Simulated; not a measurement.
**ThSO: photoexcited carriers and the lattice**

Aim: how do the phonons, stress and gap of ThSO respond when electrons are lifted over the gap?

Method: DFT PBEsol, scalar-relativistic, plane waves, PAW.

**1. Set-up**

The structure is tetragonal, space group P4/nmm (No. 129). Conventional cell: a = 3.963 Å, b = 3.963 Å, c = 6.746 Å, α = 90.00°, β = 90.00°, γ = 90.00°. Nearest to Th lie 4 O at 2.40 Å and 6 S at 2.99 to 3.73 Å. S has 6 Th at 2.99 to 3.73 Å nearest. O has 4 Th at 2.40 Å nearest. Farther neighbours and most contacts between anions are not listed.

**2. Run at the given cell**

The cell keeps its given size, so that the results do not carry the functional's error in volume. The ions relax in it.

Input file input.yaml:

```yaml
crystal:
  lattice:
    - [3.963, 0.0, 0.0]
    - [0.0, 3.963, 0.0]
    - [0.0, 0.0, 6.746]
  atoms:
    - { symbol: Th, position: [0.0, 0.5, 0.2] }
    - { symbol: Th, position: [0.5, 0.0, 0.8] }
    - { symbol: S, position: [0.0, 0.5, 0.647] }
    - { symbol: S, position: [0.5, 0.0, 0.353] }
    - { symbol: O, position: [0.0, 0.0, 0.0] }
    - { symbol: O, position: [0.5, 0.5, 0.0] }
kpoints:
  mp_grid: { grid: [8, 8, 4] }
hamiltonian:
  xc: pbesol
scf:
  occupations: { method: gaussian, width: 0.02 }
output:
  forces: true
  stress: true
  eigenvalues: true
  populations: true
relax:
  adjacent_minimum: "off"
  f_tol: 0.001
  max_steps: 60
```

On the command line:

```
$ dft run input.yaml --threads 4 --pin off --max-ram 9216MiB --backend cpu --events-out ev --progress --plain --runs-dir out
```

Numbers of over 12 decimals in the logs are rounded to 6 here.

Output:

```text
Warning: output.stress: scf.convergence.dr2_threshold = 1e-9 eV (the default of a walk held to its f_tol) is looser than the 6e-10 eV advised for a printed stress (1e-10 eV for each atom of the cell: 6). What an SCF threshold leaves in a stress goes as its square root, and in the free energy as the threshold itself, and one threshold admits the most on a small cell: [figures from the program's tests cut] Every solve  [...]
Th: projections on atomic orbitals take those of the free atom [Xe 4f14 5d10] 5f0 6s2 6p6 6d2 7s2, of charge +0.00 (hamiltonian.pseudopotentials.projection_atoms); the dataset's partial waves leave at most 9.8e-5 of an orbital's norm unspanned inside its sphere
Engine: dft, x86_64-unknown-linux-gnu
Pseudopotentials: kind: paw
Pseudopotential: Th, paw, valence charge 12, recommended cutoff 420 eV (normal), Th.paw
Pseudopotential: S, paw, valence charge 6, recommended cutoff 420 eV (normal), S.paw
Pseudopotential: O, paw, valence charge 6, recommended cutoff 420 eV (normal), O.paw
Functional definition: PBEsol
  exchange = pbesol_x
  correlation = pbesol_c
Crystal: 6 atoms, lattice volume = 105.948 Å³
Basis set: ecut = 420 eV, 2079 PW (Γ), exchange–correlation on 54×54×96 points (8 copies of the dense FFT grid, shifted against one another)
Bands: 30, of which v1, the nominal top of the filled ones, is band 24 counted from 1 (23 counted from 0)
Symmetry: 16 space group operations
Space group: P4/nmm (ITA 129), of the structure as read, at distance tolerance 4.7e-5 Å
k-points: 45 of 256
Non-local potential: Th, projectors of the file, l = 0: 3, l = 1: 2, l = 2: 2, l = 3: 3
Non-local potential: S, projectors of the file, l = 0: 2, l = 1: 2, l = 2: 2
Non-local potential: O, projectors of the file, l = 0: 2, l = 1: 2, l = 2: 1
PAW form: soft (Blöchl's): semilocal exchange-correlation on the pseudo side does not see the compensation charge
PAW frozen core: Th, regenerated for the run's functional, and the local potential with it (the file was generated under x = pbe(κ = 0.804, μ = 0.219515), c = pbe(β = 0.066725))
PAW frozen core: S, regenerated for the run's functional, and the local potential with it (the file was generated under x = pbe(κ = 0.804, μ = 0.219515), c = pbe(β = 0.066725))
PAW frozen core: O, regenerated for the run's functional, and the local potential with it (the file was generated under x = pbe(κ = 0.804, μ = 0.219515), c = pbe(β = 0.066725))
PAW one-centre angular grid: Th, 590 points (default); XC on 64 Gauss nodes
PAW one-centre angular grid: S, 110 points (default); XC on 64 Gauss nodes
PAW one-centre angular grid: O, 110 points (default); XC on 64 Gauss nodes
Initial density: superposition of atomic densities (neutral atoms: chi_scale 0, normalization atom), corrected by the library's trained network
Initial wavefunctions: pseudopotential atomic-orbital guess
Functional: x = pbesol(κ = 0.804, μ = 0.123457), c = pbesol(β = 0.046)
SCF iter   1: F=—  HF=-29017.265290 eV  |F-HF|=—  |Δ(HF+E_count)|=         —  Δρ=1.17e-2  dr2=1.31e-1  ethr=1.77e-3  ⟨swp⟩=6.2  Hψ=6323  notcnv=0
preconditioner: auto → Resta (q_TF=auto, 2.391 Å⁻¹)  ε∞=5.2  [insulator: Δε(μ)=0.737 eV  Ē_g=11.741 eV  σ=0.020 eV  W_gap=1.00  n_scr=20 (ndim 8)  ℏωp=23.9 eV  f_vac=0.000  D(μ)=0.00/eV (n_scr^D=0)  ε∞_Penn≈5.2]
SCF iter   2: F=—  HF=-29017.242843 eV  |F-HF|=—  |Δ(HF+E_count)|=   2.24e-2  Δρ=4.21e-3  dr2=1.54e-2  ethr=2.74e-4  ⟨swp⟩=3.1  Hψ=3121  notcnv=0  defer=62
SCF iter   3: F=—  HF=-29017.241627 eV  |F-HF|=—  |Δ(HF+E_count)|=   1.22e-3  Δρ=1.89e-3  dr2=2.24e-3  ethr=3.21e-5  ⟨swp⟩=2.3  Hψ=2085  notcnv=0  defer=62
SCF iter   4: F=—  HF=-29017.242226 eV  |F-HF|=—  |Δ(HF+E_count)|=   5.99e-4  Δρ=6.61e-4  dr2=3.16e-4  ethr=4.67e-6  ⟨swp⟩=3.1  Hψ=2534  notcnv=0  defer=62
SCF iter   5: F=—  HF=-29017.242330 eV  |F-HF|=—  |Δ(HF+E_count)|=   1.04e-4  Δρ=1.04e-4  dr2=9.74e-6  ethr=6.59e-7  ⟨swp⟩=2.0  Hψ=1918  notcnv=0  defer=62
SCF iter   6: F=—  HF=-29017.242336 eV  |F-HF|=—  |Δ(HF+E_count)|=   5.64e-6  Δρ=1.25e-5  dr2=1.95e-7  ethr=2.03e-8  ⟨swp⟩=2.6  Hψ=2392  notcnv=0  defer=62
SCF iter   7: F=-29017.242336 eV  HF=-29017.242336 eV  |F-HF|=1.87e-9  |Δ(HF+E_count)|=   9.17e-8  Δρ=2.40e-6  dr2=7.67e-9  ethr=2.08e-10  ⟨swp⟩=11.5  Hψ=6309  notcnv=0
SCF 1 converged in 7 iterations: F = -29017.242336 eV  dr2 = 7.67e-9
  greatest PAW one-centre occupation: 0.980 electrons in one spin orbital (limit 2), on the Th atom at site 1 (counted from 0), in its partial waves of l = 0
relax step   1: F+E_penalty+E_count = -29017.24233613 eV  Δ(F+E_penalty+E_count) = +0.000e0 eV  max|allowed force component| = 4.706e-1 eV/Å  Δτ_max = 0.0000 Å  (7 SCF iters, dr2 threshold 1.00e-7 eV, accepted)
Initial density: handed on by an earlier stage of this run
Initial wavefunctions: those handed on with the density
iter 1 solved again at ethr=9.96e-5 eV; its pass at ethr=3.10e-3 eV (dr2=4.78e-2 eV) is discarded
SCF iter   1: F=—  HF=-29017.140004 eV  |F-HF|=—  |Δ(HF+E_count)|=         —  Δρ=6.73e-3  dr2=4.85e-2  ethr=9.96e-5  ⟨swp⟩=2.4  Hψ=5757  notcnv=0  defer=65
preconditioner: auto → Resta (q_TF=auto, 2.391 Å⁻¹)  ε∞=5.1  [insulator: Δε(μ)=0.842 eV  Ē_g=11.880 eV  σ=0.020 eV  W_gap=1.00  n_scr=20 (ndim 8)  ℏωp=23.9 eV  f_vac=0.000  D(μ)=0.00/eV (n_scr^D=0)  ε∞_Penn≈5.1]
SCF iter   2: F=—  HF=-29017.131121 eV  |F-HF|=—  |Δ(HF+E_count)|=   8.88e-3  Δρ=3.80e-3  dr2=1.52e-2  ethr=9.96e-5  ⟨swp⟩=2.2  Hψ=1555  notcnv=0  defer=65
SCF iter   3: F=—  HF=-29017.127935 eV  |F-HF|=—  |Δ(HF+E_count)|=   3.19e-3  Δρ=1.12e-3  dr2=1.17e-3  ethr=3.17e-5  ⟨swp⟩=3.5  Hψ=2304  notcnv=0  defer=65
SCF iter   4: F=—  HF=-29017.127710 eV  |F-HF|=—  |Δ(HF+E_count)|=   2.25e-4  Δρ=3.41e-4  dr2=9.66e-5  ethr=2.44e-6  ⟨swp⟩=2.0  Hψ=2301  notcnv=0  defer=66
SCF iter   5: F=-29017.127706 eV  HF=-29017.127707 eV  |F-HF|=7.87e-7  |Δ(HF+E_count)|=   3.29e-6  Δρ=9.74e-5  dr2=1.00e-5  ethr=2.88e-8  ⟨swp⟩=12.7  Hψ=7497  notcnv=0
SCF 2 converged in 5 iterations: F = -29017.127706 eV  dr2 = 1.00e-5
relax step   2: F+E_penalty+E_count = -29017.12770605 eV  Δ(F+E_penalty+E_count) = +1.146e-1 eV  max|allowed force component| = 1.043e0 eV/Å  Δτ_max = 0.1677 Å  (5 SCF iters, dr2 threshold 1.38e-5 eV, rejected (line search))
SCF iter   1: F=—  HF=-29017.275470 eV  |F-HF|=—  |Δ(HF+E_count)|=         —  Δρ=4.72e-3  dr2=2.04e-2  ethr=4.42e-4  ⟨swp⟩=5.7  Hψ=4106  notcnv=0  defer=63
preconditioner: auto → Resta (q_TF=auto, 2.391 Å⁻¹)  ε∞=5.1  [insulator: Δε(μ)=0.994 eV  Ē_g=11.873 eV  σ=0.020 eV  W_gap=1.00  n_scr=20 (ndim 8)  ℏωp=23.9 eV  f_vac=0.000  D(μ)=0.00/eV (n_scr^D=0)  ε∞_Penn≈5.1]
SCF iter   2: F=—  HF=-29017.272052 eV  |F-HF|=—  |Δ(HF+E_count)|=   3.42e-3  Δρ=2.61e-3  dr2=6.38e-3  ethr=4.25e-5  ⟨swp⟩=2.8  Hψ=2317  notcnv=0  defer=64
SCF iter   3: F=—  HF=-29017.271038 eV  |F-HF|=—  |Δ(HF+E_count)|=   1.01e-3  Δρ=1.11e-3  dr2=1.10e-3  ethr=1.33e-5  ⟨swp⟩=2.6  Hψ=2056  notcnv=0  defer=64
SCF iter   4: F=—  HF=-29017.270819 eV  |F-HF|=—  |Δ(HF+E_count)|=   2.19e-4  Δρ=2.45e-4  dr2=4.72e-5  ethr=2.30e-6  ⟨swp⟩=2.0  Hψ=2231  notcnv=0  defer=64
SCF iter   5: F=—  HF=-29017.270777 eV  |F-HF|=—  |Δ(HF+E_count)|=   4.23e-5  Δρ=6.56e-5  dr2=3.20e-6  ethr=9.83e-8  ⟨swp⟩=2.0  Hψ=1773  notcnv=0  defer=64
SCF iter   6: F=—  HF=-29017.270778 eV  |F-HF|=—  |Δ(HF+E_count)|=   1.19e-6  Δρ=1.30e-5  dr2=1.66e-7  ethr=6.67e-9  ⟨swp⟩=2.9  Hψ=2388  notcnv=0  defer=64
SCF iter   7: F=-29017.270778 eV  HF=-29017.270778 eV  |F-HF|=3.27e-10  |Δ(HF+E_count)|=   5.06e-8  Δρ=2.03e-6  dr2=6.53e-9  ethr=2.08e-10  ⟨swp⟩=11.8  Hψ=6455  notcnv=0
SCF 3 converged in 7 iterations: F = -29017.270778 eV  dr2 = 6.53e-9
relax step   3: F+E_penalty+E_count = -29017.27077797 eV  Δ(F+E_penalty+E_count) = -2.844e-2 eV  max|allowed force component| = 1.869e-2 eV/Å  Δτ_max = 0.0583 Å  (7 SCF iters, dr2 threshold 1.00e-7 eV, accepted)
[...]
relax step   4: F+E_penalty+E_count = -29017.27081364 eV  Δ(F+E_penalty+E_count) = -3.566e-5 eV  max|allowed force component| = 2.578e-3 eV/Å  Δτ_max = 0.0017 Å  (4 SCF iters, dr2 threshold 2.18e-8 eV, accepted)
SCF iter   1: F=—  HF=-29017.270854 eV  |F-HF|=—  |Δ(HF+E_count)|=         —  Δρ=1.62e-5  dr2=3.88e-7  ethr=7.81e-10  ⟨swp⟩=3.5  Hψ=3771  notcnv=0
preconditioner: auto → Resta (q_TF=auto, 2.391 Å⁻¹)  ε∞=5.1  [insulator: Δε(μ)=0.983 eV  Ē_g=11.850 eV  σ=0.020 eV  W_gap=1.00  n_scr=20 (ndim 8)  ℏωp=23.9 eV  f_vac=0.000  D(μ)=0.00/eV (n_scr^D=0)  ε∞_Penn≈5.1]
SCF iter   2: F=—  HF=-29017.270814 eV  |F-HF|=—  |Δ(HF+E_count)|=   3.97e-5  Δρ=7.25e-6  dr2=4.76e-8  ethr=7.81e-10  ⟨swp⟩=2.0  Hψ=2204  notcnv=0
SCF iter   3: F=—  HF=-29017.270814 eV  |F-HF|=—  |Δ(HF+E_count)|=   7.15e-9  Δρ=3.88e-6  dr2=1.26e-8  ethr=9.91e-11  ⟨swp⟩=2.0  Hψ=2105  notcnv=0
SCF iter   4: F=-29017.270814 eV  HF=-29017.270814 eV  |F-HF|=2.91e-11  |Δ(HF+E_count)|=   1.51e-9  Δρ=9.32e-7  dr2=8.14e-10  ethr=2.08e-12  ⟨swp⟩=5.0  Hψ=6227  notcnv=0
SCF 5 converged in 4 iterations: F = -29017.270814 eV  dr2 = 8.14e-10
relax step   5: F+E_penalty+E_count = -29017.27081393 eV  Δ(F+E_penalty+E_count) = -2.920e-7 eV  max|allowed force component| = 7.103e-4 eV/Å  Δτ_max = 0.0001 Å  (4 SCF iters, accepted)
SCF converged after 4 iterations
Free energy (F): -29017.270814 eV
Harris-Foulkes:  -29017.270814 eV  (|F-HF|=2.91e-11)
Internal energy: -29017.270814 eV  (E = F + TS)
E sigma→0 (E₀):  -29017.270814 eV
Fermi energy:    12.750924 eV
--- Per-component energies (eV) ---
  E_band       = 50.948593
  E_kinetic    = 1020.672860
  E_local      = -1735.952554  (includes V_loc(G=0)·N_el)
  E_nonlocal   = 471.391358
  E_hartree    = 597.330122
  E_xc         = -1115.362061
  E_vxc        = -724.198371  (∫ρ·V_xc dr)
  E_paw        = -25219.776295  (= ΣΔE_a)
  E_vpaw       = -175.629210  (= ΣTr[D̂ρ^β])
  E_aug_tail   = 0.004861  (compensation charges beyond the density's cutoff)
  E_ewald      = -3036.048237
  E_core_change = 0.469132  (= ΣΔE_core)
  E_smearing   = -0.000000  (= −TS)
  E_closure    = 0.000000  (closes the sum)
  Σ components = -29017.270814   (vs F -29017.270814, Δ=0.00e0)
--- Forces (eV/Å), atoms counted from 1 ---
  atom   1  Th     0.00000000     0.00000000    -0.00071035
  atom   2  Th     0.00000000     0.00000000     0.00071035
  atom   3  S      0.00000000     0.00000000     0.00013503
  atom   4  S      0.00000000     0.00000000    -0.00013503
  atom   5  O      0.00000000     0.00000000     0.00000000
  atom   6  O      0.00000000     0.00000000     0.00000000
  max |Σ_I F_I| component: 2.71e-20 eV/Å
--- Stress (GPa, compression-positive) ---
       -3.003329       0.000000       0.000000
        0.000000      -3.003329       0.000000
        0.000000       0.000000      -2.831704
  P = ⅓ Tr σ = -2.9461 GPa (-29.461 kbar)
--- Band table (eV; the first three rows and the last of 45) ---
  k-point 0: bands = [... 20 lower, 10.3778, 12.2371, 12.2595, 12.2595, 13.2421, 14.6651, 15.2484, 15.4777, ... 2 higher]
  k-point 1: bands = [... 20 lower, 10.6284, 11.7078, 12.0423, 12.0423, 13.4506, 14.4648, 15.2666, 15.5468, ... 2 higher]
  k-point 2: bands = [... 20 lower, 10.9599, 10.9789, 11.7271, 11.7271, 13.9119, 14.0092, 15.2915, 15.5503, ... 2 higher]
  k-point 44: bands = [... 20 lower, 11.1608, 11.1608, 11.2724, 11.2724, 15.3089, 15.3089, 15.4039, 15.4039, ... 2 higher]
--- Relaxed structure (5 steps of the walk, 4 accepted, 0 SCFs on fresh bases) ---
  F+E_penalty+E_count = -29017.27081393 eV   max|allowed force component| = 7.103e-4 eV/Å
  atoms:
    - { symbol: Th, position: [0, 0.5, 0.199094] }
    - { symbol: Th, position: [0.5, 0, 0.800906] }
    - { symbol: S, position: [0, 0.5, 0.638596] }
    - { symbol: S, position: [0.5, 0, 0.361404] }
    - { symbol: O, position: [0, 0, 0] }
    - { symbol: O, position: [0.5, 0.5, 0] }
--- Löwdin populations: 6 sites ---
  site symbol       q [e]
     0     Th     11.2180
     1     Th     11.2180
     2      S      6.2658
     3      S      6.2658
     4      O      6.4484
     5      O      6.4484
  spilling = 0.002825 (of n_electrons = 48.000000)
```

Run time: 9.6 s. Hardware: 4 threads of AMD EPYC 7B13 (Zen 3), shared host; peak memory 0.58 GiB; 36 s of CPU time.

Relaxation path:

```
step  energy less that of the first step (eV)  largest force component (eV/Å)
   1                                   0.0000                          0.4706
   2                                   0.1146                          1.0433
   3                                  -0.0284                          0.0187
   4                                  -0.0285                          0.0026
   5                                  -0.0285                          0.0007
```

Relaxation step 2 was tried and not accepted.

Forces are held to the 16 operations that the run works with; a distortion that breaks them can't arise in this run.

The atoms that moved most (Å):

| atom | dx | dy | dz | length |
| --- | --- | --- | --- | --- |
| S4 | 0.000 | 0.000 | 0.057 | 0.057 |
| S3 | 0.000 | 0.000 | -0.057 | 0.057 |
| Th2 | 0.000 | 0.000 | 0.006 | 0.006 |
| Th1 | 0.000 | 0.000 | -0.006 | 0.006 |

Final coordinates:

```cif
data_structure
_symmetry_space_group_name_H-M 'P 1'
_symmetry_Int_Tables_number 1
_cell_length_a 3.9630
_cell_length_b 3.9630
_cell_length_c 6.7460
_cell_angle_alpha 90.000
_cell_angle_beta 90.000
_cell_angle_gamma 90.000
_cell_volume 105.95
loop_
_atom_site_label
_atom_site_type_symbol
_atom_site_fract_x
_atom_site_fract_y
_atom_site_fract_z
_atom_site_occupancy
Th1 Th 0.00000 0.50000 0.19909 1
Th2 Th 0.50000 0.00000 0.80091 1
S3 S 0.00000 0.50000 0.63860 1
S4 S 0.50000 0.00000 0.36140 1
O5 O 0.00000 0.00000 0.00000 1
O6 O 0.50000 0.50000 0.00000 1
```

This step gave:

- free energy: -29017.2708 eV
- pressure: -2.946 GPa
- energy per atom: -4836.2118 eV
- volume per atom: 17.66 Å³/atom
- VBM k: 0, 0, 0
- CBM k: 0, 0, 0
- gap on the ground-state mesh: 0.9826 eV
- direct gap on the ground-state mesh: 0.9826 eV

The relaxation ends 4.7 meV an atom lower, with a largest force component of 7.1e-4 eV/Å.

**3. Ground state, excited electrons 0 e/cell**

A single point: the atoms stay put, and the electrons are solved self-consistently.

Input file input.yaml:

```yaml
crystal:
  lattice:
    - [3.963, 0.0, 0.0]
    - [0.0, 3.963, 0.0]
    - [0.0, 0.0, 6.746]
  atoms:
    - { symbol: Th, position: [0.0, 0.5, 0.1990942316] }
    - { symbol: Th, position: [0.5, 0.0, 0.8009057684] }
    - { symbol: S, position: [0.0, 0.5, 0.6385959792] }
    - { symbol: S, position: [0.5, 0.0, 0.3614040208] }
    - { symbol: O, position: [0.0, 0.0, 0.0] }
    - { symbol: O, position: [0.5, 0.5, 0.0] }
kpoints:
  mp_grid: { grid: [8, 8, 6] }
hamiltonian:
  xc: pbesol
scf:
  occupations: { method: fermi_dirac, width: 0.026 }
  n_extra_bands: 12
output:
  forces: true
  stress: true
  eigenvalues: true
  populations: true
```

Output:

```text
[...]
Crystal: 6 atoms, lattice volume = 105.948 Å³
Basis set: ecut = 420 eV, 2079 PW (Γ), exchange–correlation on 54×54×96 points (8 copies of the dense FFT grid, shifted against one another)
Bands: 36, of which v1, the nominal top of the filled ones, is band 24 counted from 1 (23 counted from 0)
Symmetry: 16 space group operations
[...]
k-points: 60 of 384
[...]
SCF iter   1: F=—  HF=-29017.293997 eV  |F-HF|=—  |Δ(HF+E_count)|=         —  Δρ=1.18e-2  dr2=1.32e-1  ethr=1.77e-3  ⟨swp⟩=6.5  Hψ=9323  notcnv=0  defer=15
[...]
SCF iter   7: F=-29017.270801 eV  HF=-29017.270801 eV  |F-HF|=1.48e-9  |Δ(HF+E_count)|=   9.32e-8  Δρ=2.13e-6  dr2=5.61e-9  ethr=2.08e-10  ⟨swp⟩=10.1  Hψ=9676  notcnv=0
SCF 1 converged in 7 iterations: F = -29017.270801 eV  dr2 = 5.61e-9
[...]
SCF converged after 7 iterations
Free energy (F): -29017.270801 eV
[...]
Internal energy: -29017.270801 eV  (E = F + TS)
E sigma→0 (E₀):  -29017.270801 eV
Fermi energy:    12.762252 eV
[...]
--- Forces (eV/Å), atoms counted from 1 ---
  atom   1  Th     0.00000000     0.00000000    -0.00073762
  atom   2  Th     0.00000000     0.00000000     0.00073762
  atom   3  S      0.00000000     0.00000000     0.00015802
  atom   4  S      0.00000000     0.00000000    -0.00015802
  atom   5  O      0.00000000     0.00000000     0.00000000
  atom   6  O      0.00000000     0.00000000     0.00000000
  max |Σ_I F_I| component: 2.71e-20 eV/Å
--- Stress (GPa, compression-positive) ---
       -3.003131       0.000000       0.000000
        0.000000      -3.003131       0.000000
        0.000000       0.000000      -2.831814
  P = ⅓ Tr σ = -2.9460 GPa (-29.460 kbar)
--- Band table (eV; the first three rows and the last of 60) ---
  k-point 0: bands = [... 20 lower, 10.3778, 12.2371, 12.2595, 12.2595, 13.2421, 14.6652, 15.2485, 15.4778, ... 8 higher]
  k-point 1: bands = [... 20 lower, 10.4993, 11.9774, 12.1574, 12.1574, 13.3374, 14.5742, 15.2570, 15.5097, ... 8 higher]
  k-point 2: bands = [... 20 lower, 10.7744, 11.4046, 11.9060, 11.9060, 13.5981, 14.3204, 15.2779, 15.5701, ... 8 higher]
  k-point 59: bands = [... 20 lower, 11.1608, 11.1608, 11.2724, 11.2724, 15.3089, 15.3089, 15.4040, 15.4040, ... 8 higher]
--- Löwdin populations: 6 sites ---
  site symbol       q [e]
     0     Th     11.2180
     1     Th     11.2180
     2      S      6.2658
     3      S      6.2658
     4      O      6.4484
     5      O      6.4484
  spilling = 0.002825 (of n_electrons = 48.000000)
```

Wall time 3.4 s (4 threads); peak memory 0.6 GiB; 12 s of CPU time.

This step gave:

| Item | Value |
| --- | --- |
| gap on the ground-state mesh | 0.9827 eV |
| direct gap on the ground-state mesh | 0.9827 eV |

At this level the gap is 0.98 eV on the k-mesh of the self-consistent run, which can miss the band edges.

(Continued in part 2 of 2.)

[Launcher and loader lines and one remark on files are left out of these logs.]

[Logs are printed without paths, hosts, clocks, repeated set-up lines and the standing remarks that a program may print on its own settings, such as how far it seeks lower states.]

[Hosts, paths, dates, database ids (printed as entryN), source tags and the programs' standing remarks are cut or masked in the printed files.]
